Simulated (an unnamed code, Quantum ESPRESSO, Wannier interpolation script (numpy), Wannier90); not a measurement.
# FeNi: intrinsic Hall effects, part 2 of 2

How large a transverse current does the Berry curvature of FeNi drive, and how does it follow the filling?

Quantum ESPRESSO and Wannier90; PBE, plane waves, spinors with spin–orbit coupling; Wannier interpolation.

So far. Step 2 (The state with spin–orbit coupling): The run ends ferromagnetic, in the typed pattern.

**7. Hall conductivity by postw90**

Level of this step: PBE plane-wave DFT on spinors with spin-orbit coupling, PseudoDojo norm-conserving fully relativistic potentials; Wannier interpolation, rigid bands, intrinsic parts; majority spin along the axis (Wannier90).

postw90 sums the same curvature point by point at zero temperature, here on a coarse mesh as a check of size and sign.

w.win reads:

```
(the same file with)
berry = true
berry_task = ahc
berry_kmesh = 15 15 15
berry_curv_adpt_kmesh = 3
berry_curv_adpt_kmesh_thresh = 50
fermi_energy_min = 17.3689
fermi_energy_max = 19.3689
fermi_energy_step = 0.1
```

Launch:

```sh
$ OMP_NUM_THREADS=1 mpirun -n 2 postw90.x w > ahc.out
```

The program printed:

```text
[excerpt: banners, tables of k-points and intermediate centres left out]
                                    SYSTEM
                                    ------
                              Lattice Vectors (Ang)
                    a_1     1.257932   0.726268   4.131648
                    a_2    -1.257932   0.726268   4.131648
                    a_3     0.000000  -1.452535   4.131648
                   Unit Cell Volume:      22.64793  (Ang^3)
                        Reciprocal-Space Vectors (Ang^-1)
                    b_1     2.497426   1.441890   0.506915
                    b_2    -2.497426   1.441890   0.506915
                    b_3     0.000000  -2.883779   0.506915
 *----------------------------------------------------------------------------*
 |   Site       Fractional Coordinate          Cartesian Coordinate (Ang)     |
 +----------------------------------------------------------------------------+
 | fe   1   0.00000   0.00000   0.00000   |    0.00000   0.00000   0.00000    |
 | ni   1   0.50000   0.50000   0.50000   |    0.00000   0.00000   6.19747    |
 *----------------------------------------------------------------------------*
 *-------------------------------- POSTW90 -----------------------------------*
 |  Number of Wannier Functions               :                36             |
 |  Number of electrons per state             :                 1             |
 |  Scissor shift applied to conduction bands :             0.000             |
 |  Number of valence bands                   :       not defined             |
 |  Fermi energy     :      21 steps from   17.369 to   19.369 eV             |
 |  Output verbosity (1=low, 5=high)          :                 1             |
 |  Timing Level (1=low, 5=high)              :                 1             |
[... cut ...]
 ==========     3.2797    25.9877    24.4774
 Fermi energy (ev):   18.3689
  Points triggering refinement:   46( 1.36%)
 AHC (S/cm)       x          y          z
 ==========    -2.4260    10.5706  -409.1443
 Fermi energy (ev):   18.4689
  Points triggering refinement:    6( 0.18%)
 AHC (S/cm)       x          y          z
 ==========    -2.4669    -0.3198  -221.4899
 Fermi energy (ev):   18.5689
  Points triggering refinement:    8( 0.24%)
 AHC (S/cm)       x          y          z
 ==========     2.6808   -14.7898  -221.8862
 Fermi energy (ev):   18.6689
  Points triggering refinement:   12( 0.36%)
 AHC (S/cm)       x          y          z
 ==========    10.3469    -1.4794  -439.2954
 Fermi energy (ev):   18.7689
  Points triggering refinement:    1( 0.03%)
 AHC (S/cm)       x          y          z
 ==========     0.9518    -4.1647   -81.8784
 Fermi energy (ev):   18.8689
  Points triggering refinement:    6( 0.18%)
 AHC (S/cm)       x          y          z
 ==========   -10.9666     9.7758  -349.0794
 Fermi energy (ev):   18.9689
  Points triggering refinement:    0( 0.00%)
 AHC (S/cm)       x          y          z
 ==========    -5.7426     3.4638   -83.3107
 Fermi energy (ev):   19.0689
  Points triggering refinement:    6( 0.18%)
 AHC (S/cm)       x          y          z
 ==========    -0.0038     1.4511    -1.1288
 Fermi energy (ev):   19.1689
  Points triggering refinement:   27( 0.80%)
 AHC (S/cm)       x          y          z
 ==========    36.8265   -31.9296   180.1426
 Fermi energy (ev):   19.2689
  Points triggering refinement:    4( 0.12%)
 AHC (S/cm)       x          y          z
 ==========   -10.0593     4.7576    23.7081
 Fermi energy (ev):   19.3689
  Points triggering refinement:   15( 0.44%)
 AHC (S/cm)       x          y          z
 ==========     5.6614    -4.0215  -183.2796
 *===========================================================================*
 *===========================================================================*
 All done: postw90 exiting
```

T = 0 K, mesh [15, 15, 15]. The anomalous Hall conductivity by shift of the Fermi energy, zero at the Fermi energy typed for the model:

```
shift of the Fermi energy (eV)  yz (S/cm)  zx (S/cm)  xy (S/cm)
                        -1.000       -6.3      -45.4      -1182
                        -0.900        115      -97.9       -622
                        -0.800       18.4      -39.3       -724
                        -0.700      -10.7       14.2       -463
                        -0.600       -6.9      -27.8       -514
                        -0.500          5       18.7       -388
                        -0.400      -33.1       31.5       -477
                        -0.300       -0.5         22       -292
                        -0.200       -1.9        9.5       -232
                        -0.100        3.3         26       24.5
                         0.000       -2.4       10.6       -409
                         0.100       -2.5       -0.3       -222
                         0.200        2.7      -14.8       -222
                         0.300       10.3       -1.5       -439
                         0.400          1       -4.2      -81.9
                         0.500        -11        9.8       -349
                         0.600       -5.7        3.5      -83.3
                         0.700          0        1.5       -1.1
                         0.800       36.8      -31.9        180
                         0.900      -10.1        4.8       23.7
                         1.000        5.7         -4       -183
```

The scan is centred on the Fermi energy typed for the model. At zero temperature and on this coarse mesh it is a rough check.

**8. Berry-phase sums**

The Berry curvature peaks sharply where spin–orbit coupling splits states near the Fermi energy, so the sum is repeated on finer meshes, and a temperature smooths the occupation step.

A script takes Wannier90's subspace and gauge as they are, with no iterations of its own, and reads the exact spin matrices. Pairs of states closer than 0.02 eV are damped in the spin and orbital sums (the key broadening serves the optics alone). Meshes are rounded to multiples of the Wannier mesh, and the results are averaged over the point group, which imposes its zeros and equalities. Vectors are given as (σ_yz, σ_zx, σ_xy). The axis is that of the majority spin, which the programs print as a positive magnetization (up less down electrons); the magnetic moment of electrons points against their spin, so papers that count along it give the other sign.

berry.in reads:

```
seed = w
model = wannier90
reduce_mesh = true
fermi_energy = 18.36886
temperature = 300
threads = 2
electrons = 18
moments = -0.000 0.000 2.687  -0.000 0.000 0.749
meshes = 18 18 18  30 30 30  48 48 48
outer_window = 9.29 67.17
frozen_window = 9.29 21.37
broadening = 0.2
plane = -0.5 -0.0 -0.5  1 0 0  0 0 1
plane_points = 61
node_window = 0.2
node_mesh = 14
```

Launch:

```sh
$ python berry.py berry.in
```

The program printed:

```text
Wannier interpolation of Berry-phase quantities

 bands 74, functions 36, k-points 216 (6 6 6), neighbours 8
 states in the outer window: 61 to 72; frozen: 20 to 24
 subspace: Omega_I = 19.8112 A^2 [...]; least singular value of the projections 2.38e-01; [...]; share on the trial orbitals 0.9771
 total spread 26.1750 A^2
   n      centre (A)                     spread (A^2)
   1    0.2414    0.4939   -0.3225     0.9636
   2    0.2524    0.3043   -0.5360     0.9672
   3    0.1100    0.1058    0.6298     0.9650
   4    0.2217    0.2381    0.5851     0.9468
   5   -0.6144    0.0245   -0.0951     0.9788
   6   -0.6362    0.0678   -0.0708     0.9901
[...]
sums are averaged over 12 operations of the point group (6 with time reversal)
 Fermi level of the model for 18 electrons at 300 K: 18.3703 eV (+1 meV from the typed one)
 model ready after 9 s

 anomalous Hall conductivity at the Fermi level (S/cm)
   mesh            T = 0: yz          zx          xy    |  T: yz          zx          xy       seconds   points summed
   18   18   18          0.0         0.0     -1273.8  |         0.0         0.0      -665.2       8.1      5832
   30   30   30          0.0         0.0     -1508.6  |         0.0         0.0      -708.5       5.8      4104
   48   48   48          0.0         0.0      -186.5  |         0.0         0.0      -503.2      18.7     14040
 mesh 18 18 18: spin Hall z:xy x:yz y:zx    -177.1    1240.4     269.6; orbital    1523.2    1352.7    1463.1; Nernst   0.000   0.000   2.391
 mesh 30 30 30: spin Hall z:xy x:yz y:zx    -180.3     940.4     283.4; orbital    1517.9    1355.6    1471.1; Nernst   0.000   0.000   0.773
 mesh 48 48 48: spin Hall z:xy x:yz y:zx    -151.7    1043.8     258.2; orbital    1549.0    1386.0    1475.1; Nernst   0.000   0.000   1.317
 largest part removed by the averaging on the shifted mesh 18 18 18 (noise of model and mesh): ahc 234, shc 219, ohc 137

 at the Fermi level, T = 300 K: states below 17.998, density of states 1.614 /eV a cell
 anomalous Nernst conductivity yz zx xy (A/(m K)):     0.000     0.000     1.317
 plasma energies xx yy zz (eV):    6.356    6.356    5.200
 spin moment of the model (muB):    0.000    0.000    3.310
 orbital moment about the atoms (muB):   0.0000   0.0000   0.1245
 spin Hall conductivity ((hbar/e) S/cm); rows current, columns field
   x      -448.0        0.0        0.0
             0.0      448.0     1043.8
             0.0     -258.2        0.0
   y         0.0      448.0    -1043.8
           448.0        0.0        0.0
           258.2        0.0        0.0
   z         0.0     -151.7        0.0
           151.7        0.0        0.0
             0.0        0.0        0.0
 orbital (atom-centred) Hall conductivity ((hbar/e) S/cm); rows current, columns field
   x       206.5        0.0        0.0
             0.0     -206.5     1386.0
             0.0    -1475.1        0.0
   y         0.0     -206.5    -1386.0
          -206.5        0.0        0.0
          1475.1        0.0        0.0
   z         0.0     1549.0        0.0
         -1549.0        0.0        0.0
             0.0        0.0        0.0
[...]
curvature map on 61 x 61 points: largest |Omega| x y z (A^2)      156.6       89.9      875.5

 touching points of neighbouring bands within 0.2 eV: 13 found (35 s; the search isn't exhaustive)
    k (fractional)              lower band  E-EF (eV)  Chern number
  -0.3946  -0.3847   0.4804       20      -0.019 line or unresolved
   0.4443  -0.4593   0.4034       20      -0.010 line or unresolved
  -0.2457  -0.4224  -0.2157       19      -0.037 line or unresolved
  -0.2524  -0.2535  -0.4347       19      -0.042 line or unresolved
  -0.2532  -0.2532   0.3447       18      -0.003       -1
  -0.4351  -0.2526  -0.2563       19      -0.042 line or unresolved
  -0.2565  -0.2565   0.3491       18      -0.031 line or unresolved
  -0.1785   0.2692   0.2691       17       0.021       +1
   0.2699  -0.1780   0.2697       17       0.026       +1
   0.2697   0.2698  -0.1771       17       0.015       +1
   0.4350   0.2569   0.2503       19      -0.041       -1
   0.2583   0.2497   0.4355       19      -0.038       -1
   0.2447   0.4339   0.2576       19      -0.039 line or unresolved

 done after 86 s
```

It took 86 s on 2 threads; peak memory 0.75 GiB.

The model could not be held against a path, so its sums are not taken as properties.

This step gave:

```yaml
least_singular_value_of_the_projections: 0.2375
```

**9. Spin Hall conductivity by postw90**

postw90 gives one component by its own formula, as a check of size and sign.

w.win reads:

```
(the same file with)
berry = true
berry_task = shc
shc_method = qiao
berry_kmesh = 15 15 15
shc_alpha = 2
shc_beta = 3
shc_gamma = 1
kubo_adpt_smr = false
kubo_smr_fixed_en_width = 0.02
fermi_energy_min = 17.3689
fermi_energy_max = 19.3689
fermi_energy_step = 0.1
```

Launch:

```sh
$ OMP_NUM_THREADS=1 mpirun -n 2 postw90.x w > shc.out
```

The program printed:

```text
[excerpt: banners, tables of k-points and intermediate centres left out]
                                    SYSTEM
                                    ------
                              Lattice Vectors (Ang)
                    a_1     1.257932   0.726268   4.131648
                    a_2    -1.257932   0.726268   4.131648
                    a_3     0.000000  -1.452535   4.131648
                   Unit Cell Volume:      22.64793  (Ang^3)
                        Reciprocal-Space Vectors (Ang^-1)
                    b_1     2.497426   1.441890   0.506915
                    b_2    -2.497426   1.441890   0.506915
                    b_3     0.000000  -2.883779   0.506915
 *----------------------------------------------------------------------------*
 |   Site       Fractional Coordinate          Cartesian Coordinate (Ang)     |
 +----------------------------------------------------------------------------+
 | fe   1   0.00000   0.00000   0.00000   |    0.00000   0.00000   0.00000    |
 | ni   1   0.50000   0.50000   0.50000   |    0.00000   0.00000   6.19747    |
 *----------------------------------------------------------------------------*
 *-------------------------------- POSTW90 -----------------------------------*
 |  Number of Wannier Functions               :                36             |
 |  Number of electrons per state             :                 1             |
 |  Scissor shift applied to conduction bands :             0.000             |
 |  Number of valence bands                   :       not defined             |
 |  Fermi energy     :      21 steps from   17.369 to   19.369 eV             |
 |  Output verbosity (1=low, 5=high)          :                 1             |
 |  Timing Level (1=low, 5=high)              :                 1             |
[... cut ...]
 +----------------------------------------------------------------------------+
 | Completeness relation is fully satisfied [Eq. (B1), PRB 56, 12847 (1997)]  |
 +----------------------------------------------------------------------------+
 |                  b_k Vectors (Ang^-1) and Weights (Ang^2)                  |
 |                  ----------------------------------------                  |
 |            No.         b_k(x)      b_k(y)      b_k(z)        w_b           |
 |            ---        --------------------------------     --------        |
 +----------------------------------------------------------------------------+
 |                           b_k Directions (Ang^-1)                          |
 |                           -----------------------                          |
 |            No.           x           y           z                         |
 |            ---        --------------------------------                     |
 +----------------------------------------------------------------------------+
 Reading restart information from file w.chk :
 written on   at 20:17:53 ... done
 Reading overlaps from w.mmn in get_AA_R
 Reading spin matrices from w.spn in get_SS_R : Created
 Reading spin matrices from w.spn in get_SHC_R : Created
 Reading overlaps from w.mmn in get_SHC_R
 Properties calculated in module  b e r r y
   * Spin Hall Conductivity
     Qiao's SHC (Phys.Rev.B 98.214402)
     Fermi energy scan
 Calculation started
 Interpolation grid: 15 15 15
 Using fixed smearing
       fixed smearing width    0.020 eV
 Output data files related to Spin Hall conductivity:
   * w-shc-fermiscan.dat
 All done: postw90 exiting
```

The component asked for, x:yz, has its spin off the axis of the moments.

T = 0 K, mesh [15, 15, 15]. Spin Hall conductivity, x:yz against shift of the Fermi energy, zero at the Fermi energy typed for the model:

```
shift of the Fermi energy (eV)  spin Hall conductivity, x:yz ((hbar/e) S/cm)
                        -1.000                                         -11.8
                        -0.900                                          -687
                        -0.800                                           519
                        -0.700                                           876
                        -0.600                                          1082
                        -0.500                                          1427
                        -0.400                                           238
                        -0.300                                          1028
                        -0.200                                           253
                        -0.100                                           437
                         0.000                                          2009
                         0.100                                           745
                         0.200                                          3602
                         0.300                                           234
                         0.400                                           733
                         0.500                                           5.6
                         0.600                                           352
                         0.700                                           519
                         0.800                                         -4907
                         0.900                                           927
                         1.000                                           175
```

The scan is centred on the Fermi energy typed for the model. At zero temperature and on this coarse mesh it is a rough check.

**10. What came out**

| Property | Result |
| --- | --- |
| Hall conductivities | none obtained |

No Hall value is taken from this chain: the model could not be checked on a path, as told above.

[Logs and program files are shortened in this print: banners, set-up blocks, solver, clock and traceback lines can be left out without a mark of their own.]

[Logs are printed without paths, hosts, clocks, repeated set-up lines and the standing remarks that a program may print on its own settings, such as how far it seeks lower states.]

[Hosts, paths, dates, database ids (printed as entryN), source tags and the programs' standing remarks are cut or masked in the printed files.]

[Where a cell is said to come from a database of computed structures, the database is the Materials Project.]

[Lattice constants of own cells that a recipe calls measured were typed without a cited source.]

[This study's Quantum ESPRESSO runs used version 7.5.]
